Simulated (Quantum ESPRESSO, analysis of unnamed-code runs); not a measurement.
**CaWO4 (I4_1/a):H_i (+1), modes by finite differences (Quantum ESPRESSO)**

The cell holds 49 atoms: 8 Ca, 8 W, 32 O and 1 H. Its edges and angles: a = 7.384 Å, b = 7.384 Å, c = 11.224 Å, α = 90.0°, β = 90.0°, γ = 90.0°. It derives from CaWO4. Nearest the centre at fractional (0.250, 0.250, 0.035): H49 at 1.09 Å, O17 at 1.78 Å, O21 at 1.84 Å, O37 at 2.05 Å, O33 at 2.11 Å, O46 at 2.35 Å, O42 at 2.36 Å, W9 at 2.49 Å. The cell carries charge +1.

* method: Quantum ESPRESSO plane-wave DFT, PBEsol, GBRV 1.5 PBEsol potentials; relaxation of all atoms of a defect supercell at fixed charge in a uniform background (and 2 further levels or steps)
* program: Quantum ESPRESSO 7.5 and analysis of the unnamed code runs 0.2.0
* settings of one run: cutoff 612.256 eV, 200 bands, valence H: 1.0, W: 14.0, Ca: 10.0, O: 6.0 e, potential kinds H: us, W: us, Ca: us, O: us
* cost: 25 runs, 52 min in all on 4 MPI ranks of Arm Neoverse V1, shared host (the runs of this entry)
* notes: The cell carries charge +1 in a uniform background. The program’s warnings: negative rho. Limits: harmonic modes at zero temperature, one cell at the zone centre, and PBEsol’s own bond lengths, which move frequencies by a few per cent; hydrogen in a bridge or a short hydrogen bond is strongly anharmonic, and modes on the outer displaced atoms depend on the cut.
* atoms displaced: 4
* highest modes: 2570, 1116, 1044, 722 cm⁻¹
* highest mode lies on: H49, share 0.93

The highest mode lies at 2570 cm⁻¹, with a share of 0.93 on H49. In the relaxed cell the nearest neighbours of H49 are O17 at 1.05 Å, O21 at 1.57 Å and Ca1 at 2.34 Å.

[Hosts, paths, dates, database ids (printed as entryN), source tags and the programs' standing remarks are cut or masked in the printed files.]
